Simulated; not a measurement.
# Si3N4 (Fd-3m): G0W0 against the exchange fraction of its start

How do the start's gap and the G0W0 gap of Si3N4 (Fd-3m) follow the exact-exchange fraction?

Program: an electronic-structure code. Level of theory: G0W0 on a series of starts, plane waves, PAW. Results are calculated unless marked as measured.

**The experiments to reproduce.**

- Gap 4.3 ± 0.25 eV: gap from soft X-ray absorption and emission edges; soft X-ray absorption and emission spectroscopy; powder (earlier literature measurement) (quoted in “Photoluminescence and electronic transitions in cubic silicon nitride”, 2016, pmc:4698759).

Most raw output is cut from this account.

In doubt: masses and optical values from hybrid runs of this build are listed as unsure, which bears on the screening that GW takes from such a start.

**1. Set-up**

Symmetry: Fd-3m, No. 227, cubic system. Conventional cell: a = 7.787 Å, b = 7.787 Å, c = 7.787 Å, α = 90.00°, β = 90.00°, γ = 90.00°. Nearest to Si lie 6 N at 1.89 Å. Si has 4 N at 1.79 Å nearest. N has 4 Si at 1.79 to 1.89 Å nearest. Farther neighbours and most contacts between anions are not listed.

As a file:

```xyz
14
Lattice="0.0000 3.8937 3.8937 3.8937 0.0000 3.8937 3.8937 3.8937 0.0000" Properties=species:S:1:pos:R:3 pbc="T T T"
Si    2.9203    2.9203    0.9734
Si    2.9203    0.9734    2.9203
Si    0.9734    2.9203    2.9203
Si    0.9734    0.9734    0.9734
Si    5.8406    5.8406    5.8406
Si    3.8937    3.8937    3.8937
N     2.8624    2.8624    2.8624
N     6.8719    4.8092    4.8092
N     4.8092    4.8092    6.8719
N     4.8092    6.8719    4.8092
N     4.9251    4.9251    2.8624
N     4.9251    2.8624    4.9251
N     6.8719    6.8719    6.8719
N     2.8624    4.9251    4.9251
```

The cell and positions are those that the Materials Project relaxed with its own functionals (PBE, PBE+U or r2SCAN), kept fixed. This is not the form that Si3N4 usually takes at ambient conditions.

**2. Start PBE**

G0W0 replaces the xc potential by the self-energy, built once from these orbitals. Only a window of levels is corrected, while the sums run over the empty bands that the input names. This step takes PAW set soft_1 files.

This step: G0W0 on PBE, plane waves, PAW; PAW set soft_1.

input.yaml reads:

```yaml
crystal:
  lattice:
    - [0.0, 3.893718, 3.893718]
    - [3.893718, 0.0, 3.893718]
    - [3.893718, 3.893718, 0.0]
  atoms:
    - { symbol: Si, position: [0.125, 0.125, 0.625] }
    - { symbol: Si, position: [0.125, 0.625, 0.125] }
    - { symbol: Si, position: [0.625, 0.125, 0.125] }
    - { symbol: Si, position: [0.125, 0.125, 0.125] }
    - { symbol: Si, position: [0.75, 0.75, 0.75] }
    - { symbol: Si, position: [0.5, 0.5, 0.5] }
    - { symbol: "N", position: [0.367563, 0.367563, 0.367563] }
    - { symbol: "N", position: [0.352689, 0.882437, 0.882437] }
    - { symbol: "N", position: [0.882437, 0.882437, 0.352689] }
    - { symbol: "N", position: [0.882437, 0.352689, 0.882437] }
    - { symbol: "N", position: [0.367563, 0.367563, 0.897311] }
    - { symbol: "N", position: [0.367563, 0.897311, 0.367563] }
    - { symbol: "N", position: [0.882437, 0.882437, 0.882437] }
    - { symbol: "N", position: [0.897311, 0.367563, 0.367563] }
kpoints:
  mp_grid: { grid: [4, 4, 4] }
hamiltonian:
  xc: pbe
  pseudopotentials: { kind: paw, paw: { folder: soft_1 } }
scf:
  occupations: { method: fixed }
gw:
  n_empty_bands: 492
  ecut_chi: 150.0
  qp_bands: [v4, c4]
  qp_kpoints: band_edges
  screening: { model: contour_deformation }
```

Started as:

```bash
> dft run input.yaml --threads 2 --pin off --max-ram 92160MiB --backend cuda --events-out ev --progress --plain --runs-dir out --devices 1 --max-vram 13GiB
```

It took 25 s on 1 × NVIDIA H100 80GB HBM3 (shared by 6 runs) with 2 threads of AMD EPYC 7R13 (Zen 3), shared host; peak memory 1.6 GiB.

This step gave:

```yaml
bands_summed: 524
rpa_eps_infinity_on_this_mesh_eigenvalues: 5.069, 5.069, 5.069
plane_waves_in_the_screening_matrix: 531
q_points_in_the_mesh: 64
g0w0_gap_on_the_mesh: 4.689 eV
k_of_the_valence_top: 0, 0.25, -0.25
k_of_the_conduction_bottom: 0, 0, 0
starting_gap_on_the_mesh: 3.368 eV
z_at_the_valence_top: 0.7997
z_at_the_conduction_bottom: 0.8358
least_direct_g0w0_gap_on_the_computed_points: 4.714 eV
```

The gap on the mesh goes from 3.37 eV to 4.69 eV, a correction of +1.32 eV. Between the two edge states, bare exchange in place of the xc potential would open the gap by 8.60 eV, and correlation takes back 7.28 eV.

**3. Start PBE with 5 % exact exchange**

The share of exact exchange in the start is moved, to follow start and result together. These starts are built on PBE, whatever the semilocal base run was.

This step: G0W0 on PBE with a share 0.05 of exact exchange, plane waves, PAW; PAW set soft_1.

Changes to input.yaml since step 2:

```diff
@@ -23,3 +23,3 @@
 hamiltonian:
-  xc: pbe
+  xc: { exchange: pbe, correlation: pbe, exx: { coeff: 0.05 } }
   pseudopotentials: { kind: paw, paw: { folder: soft_1 } }
```

The job ended after 61 s (1 × NVIDIA H100 80GB HBM3 (shared by 6 runs) with 2 threads; peak memory 2 GiB).

This step gave:

* bands summed: 524
* RPA ε∞ on this mesh (eigenvalues): 4.825, 4.825, 4.825
* plane waves in the screening matrix: 531
* q-points in the mesh: 64
* G0W0 gap on the mesh: 4.840 eV
* k of the valence top: 0, 0.25, -0.25
* k of the conduction bottom: 0, 0, 0
* starting gap on the mesh: 3.771 eV
* Z at the valence top: 0.8064
* Z at the conduction bottom: 0.8415
* least direct G0W0 gap on the computed points: 4.864 eV

Against the run with 4×4×4 mesh, 492 empty bands, screening to 150 eV, PAW set soft_1 files on PBE, the gap moves by +0.15 eV, while the start moved by +0.40 eV.

**4. Start PBE with 30 % exact exchange**

This step: G0W0 on PBE with a share 0.3 of exact exchange, plane waves, PAW; PAW set soft_1.

Changes to input.yaml since step 3:

```diff
@@ -23,3 +23,3 @@
 hamiltonian:
-  xc: { exchange: pbe, correlation: pbe, exx: { coeff: 0.05 } }
+  xc: { exchange: pbe, correlation: pbe, exx: { coeff: 0.3 } }
   pseudopotentials: { kind: paw, paw: { folder: soft_1 } }
```

The job ended after 61 s (1 × NVIDIA H100 80GB HBM3 (shared by 6 runs) with 2 threads; peak memory 2 GiB).

Numbers from this step:

```yaml
bands_summed: 524
rpa_eps_infinity_on_this_mesh_eigenvalues: 3.925, 3.925, 3.925
plane_waves_in_the_screening_matrix: 531
g0w0_gap_on_the_mesh: 5.538 eV
k_of_the_valence_top: 0, 0.25, -0.25
k_of_the_conduction_bottom: 0, 0, 0
starting_gap_on_the_mesh: 5.845 eV
least_direct_g0w0_gap_on_the_computed_points: 5.560 eV
```

Against the run with 4×4×4 mesh, 492 empty bands, screening to 150 eV, PAW set soft_1 files on PBE with 5 % exact exchange, the gap moves by +0.70 eV, while the start moved by +2.07 eV.

**5. Start PBE with 35 % exact exchange**

This step: G0W0 on PBE with a share 0.35 of exact exchange, plane waves, PAW; PAW set soft_1.

Changes to input.yaml since step 4:

```diff
@@ -23,3 +23,3 @@
 hamiltonian:
-  xc: { exchange: pbe, correlation: pbe, exx: { coeff: 0.3 } }
+  xc: { exchange: pbe, correlation: pbe, exx: { coeff: 0.35 } }
   pseudopotentials: { kind: paw, paw: { folder: soft_1 } }
```

It took 52 s on 1 × NVIDIA H100 80GB HBM3 (shared by 6 runs) with 2 threads; peak memory 1.9 GiB.

Numbers from this step:

- bands summed: 524
- RPA ε∞ on this mesh (eigenvalues): 3.790, 3.790, 3.790
- plane waves in the screening matrix: 531
- G0W0 gap on the mesh: 5.667 eV
- k of the valence top: 0, 0.25, -0.25
- k of the conduction bottom: 0, 0, 0
- starting gap on the mesh: 6.270 eV
- least direct G0W0 gap on the computed points: 5.689 eV

Against the run with 4×4×4 mesh, 492 empty bands, screening to 150 eV, PAW set soft_1 files on PBE with 30 % exact exchange, the gap moves by +0.13 eV, while the start moved by +0.42 eV.

**6. Start PBE with 60 % exact exchange**

This step: G0W0 on PBE with a share 0.6 of exact exchange, plane waves, PAW; PAW set soft_1.

Changes to input.yaml since step 5:

```diff
@@ -23,3 +23,3 @@
 hamiltonian:
-  xc: { exchange: pbe, correlation: pbe, exx: { coeff: 0.35 } }
+  xc: { exchange: pbe, correlation: pbe, exx: { coeff: 0.6 } }
   pseudopotentials: { kind: paw, paw: { folder: soft_1 } }
```

The job ended after 57 s (1 × NVIDIA H100 80GB HBM3 (shared by 6 runs) with 2 threads; peak memory 1.9 GiB).

This step gave:

```
bands summed                                 : 524
RPA ε∞ on this mesh (eigenvalues)            : 3.259, 3.259, 3.259
plane waves in the screening matrix          : 531
G0W0 gap on the mesh                         : 6.270 eV
k of the valence top                         : 0, 0.25, -0.25
k of the conduction bottom                   : 0, 0, 0
starting gap on the mesh                     : 8.438 eV
least direct G0W0 gap on the computed points : 6.290 eV
```

Against the run with 4×4×4 mesh, 492 empty bands, screening to 150 eV, PAW set soft_1 files on PBE with 35 % exact exchange, the gap moves by +0.60 eV, while the start moved by +2.17 eV.

**7. Start PBE with 75 % exact exchange**

This step: G0W0 on PBE with a share 0.75 of exact exchange, plane waves, PAW; PAW set soft_1.

Changes to input.yaml since step 6:

```diff
@@ -23,3 +23,3 @@
 hamiltonian:
-  xc: { exchange: pbe, correlation: pbe, exx: { coeff: 0.6 } }
+  xc: { exchange: pbe, correlation: pbe, exx: { coeff: 0.75 } }
   pseudopotentials: { kind: paw, paw: { folder: soft_1 } }
```

Wall time 56 s (1 × NVIDIA H100 80GB HBM3 (shared by 6 runs) with 2 threads); peak memory 2 GiB.

This step gave:

```yaml
bands_summed: 524
rpa_eps_infinity_on_this_mesh_eigenvalues: 3.022, 3.022, 3.022
plane_waves_in_the_screening_matrix: 531
g0w0_gap_on_the_mesh: 6.601 eV
k_of_the_valence_top: 0, 0.25, -0.25
k_of_the_conduction_bottom: 0, 0, 0
starting_gap_on_the_mesh: 9.768 eV
least_direct_g0w0_gap_on_the_computed_points: 6.619 eV
```

Against the run with 4×4×4 mesh, 492 empty bands, screening to 150 eV, PAW set soft_1 files on PBE with 60 % exact exchange, the gap moves by +0.33 eV, while the start moved by +1.33 eV.

**8. Start Hartree-Fock**

This step: G0W0 on Hartree-Fock, plane waves, PAW; PAW set soft_1.

Changes to input.yaml since step 7:

```diff
@@ -23,3 +23,3 @@
 hamiltonian:
-  xc: { exchange: pbe, correlation: pbe, exx: { coeff: 0.75 } }
+  xc: hf
   pseudopotentials: { kind: paw, paw: { folder: soft_1 } }
```

It took 58 s on 1 × NVIDIA H100 80GB HBM3 (shared by 6 runs) with 2 threads; peak memory 1.9 GiB; 69 s of CPU time.

Numbers from this step:

```yaml
bands_summed: 524
rpa_eps_infinity_on_this_mesh_eigenvalues: 2.642, 2.642, 2.642
plane_waves_in_the_screening_matrix: 531
g0w0_gap_on_the_mesh: 7.042 eV
k_of_the_valence_top: 0, 0.25, -0.25
k_of_the_conduction_bottom: 0, 0, 0
starting_gap_on_the_mesh: 12.42 eV
least_direct_g0w0_gap_on_the_computed_points: 7.062 eV
```

Against the run with 4×4×4 mesh, 492 empty bands, screening to 150 eV, PAW set soft_1 files on PBE with 75 % exact exchange, the gap moves by +0.44 eV, while the start moved by +2.65 eV.

**9. The series**

All with 4×4×4 mesh, 492 empty bands, screening to 150 eV, PAW set soft_1 files. The hybrids mix exact exchange into PBE; the row at zero is PBE, and that at one is Hartree-Fock, without correlation. Times are wall times on 1 × NVIDIA H100 80GB HBM3 (shared by 6 runs) with 2 threads of AMD EPYC 7R13 (Zen 3), shared host, good to a factor of about two.

| exact-exchange fraction | starting gap (eV) | G0W0 gap (eV) | shift (eV) | mean RPA ε∞ | time |
| --- | --- | --- | --- | --- | --- |
| 0 | 3.37 | 4.69 | +1.32 | 5.07 | 25 s |
| 0.05 | 3.77 | 4.84 | +1.07 | 4.82 | 61 s |
| 0.3 | 5.85 | 5.54 | −0.31 | 3.92 | 61 s |
| 0.35 | 6.27 | 5.67 | −0.60 | 3.79 | 52 s |
| 0.6 | 8.44 | 6.27 | −2.17 | 3.26 | 57 s |
| 0.75 | 9.77 | 6.60 | −3.17 | 3.02 | 56 s |
| 1 | 12.42 | 7.04 | −5.38 | 2.64 | 58 s |

The parts of the quasiparticle energy at the two band edges (eV; QP = start + Σx + Σc − Vxc):

| run | edge | start | Σx | Σc | Vxc | Z | QP |
| --- | --- | --- | --- | --- | --- | --- | --- |
| PBE | valence top | 10.95 | -22.35 | 3.04 | -18.56 | 0.80 | 10.20 |
| PBE | conduction bottom | 14.32 | -8.58 | -4.24 | -13.39 | 0.84 | 14.89 |
| Hartree-Fock | valence top | 7.03 | -22.57 | 2.14 | -22.55 | 0.89 | 9.16 |
| Hartree-Fock | conduction bottom | 19.45 | -7.61 | -3.27 | -7.63 | 0.91 | 16.20 |

For a hybrid start, Vxc holds its share of exact exchange.

**10. What came out**

| Quantity | Value |
| --- | --- |
| PBE | start 3.37 eV, G0W0 4.69 eV |
| PBE with 5 % exact exchange | start 3.77 eV, G0W0 4.84 eV |
| PBE with 30 % exact exchange | start 5.85 eV, G0W0 5.54 eV |
| PBE with 35 % exact exchange | start 6.27 eV, G0W0 5.67 eV |
| PBE with 60 % exact exchange | start 8.44 eV, G0W0 6.27 eV |
| PBE with 75 % exact exchange | start 9.77 eV, G0W0 6.60 eV |
| Hartree-Fock | start 12.42 eV, G0W0 7.04 eV |
| known limits | not at the basis limit |

**Reading.** From 0 to 1 the starting gap changes by +9.05 eV and the G0W0 gap by +2.35 eV, while the mean ε∞ goes from 5.07 to 2.64. The correction changes sign near 0.24, where start and G0W0 agree at about 5.38 eV; one over ε∞ there is 0.24. Against experiment, by G0W0@PBE: the gap of 4.69 eV lies +0.39 eV from the measured 4.3 ± 0.25 eV (electronic, quoted 2016). The fundamental gap at the top of the series is 7.04 eV. These are gaps on a coarse mesh. The calculation has static nuclei and no excitons; a measured gap holds zero-point and thermal motion, which mostly lowers it. Bands and cutoff are finite, so the gap is not at the basis limit. The miss can reach some tenths of an eV and take either sign; the mesh is an error of its own. The program warns that the mesh is coarse for exact exchange, which bears on the hybrid start's gap.

[Paths, hosts, dates, memory and timing lines, banners, echoed tables and standing remarks are left out of the program output.]

[Logs are printed without paths, hosts, clocks, repeated set-up lines and the standing remarks that a program may print on its own settings, such as how far it seeks lower states.]

[Runs of the session that timed out or met a known fault of the program may be left out.]

[Cells called generated may have been cut or substituted from an entry of the Crystallography Open Database or the Materials Project.]

[Hosts, paths, dates, database ids (printed as entryN), source tags and the programs' standing remarks are cut or masked in the printed files.]
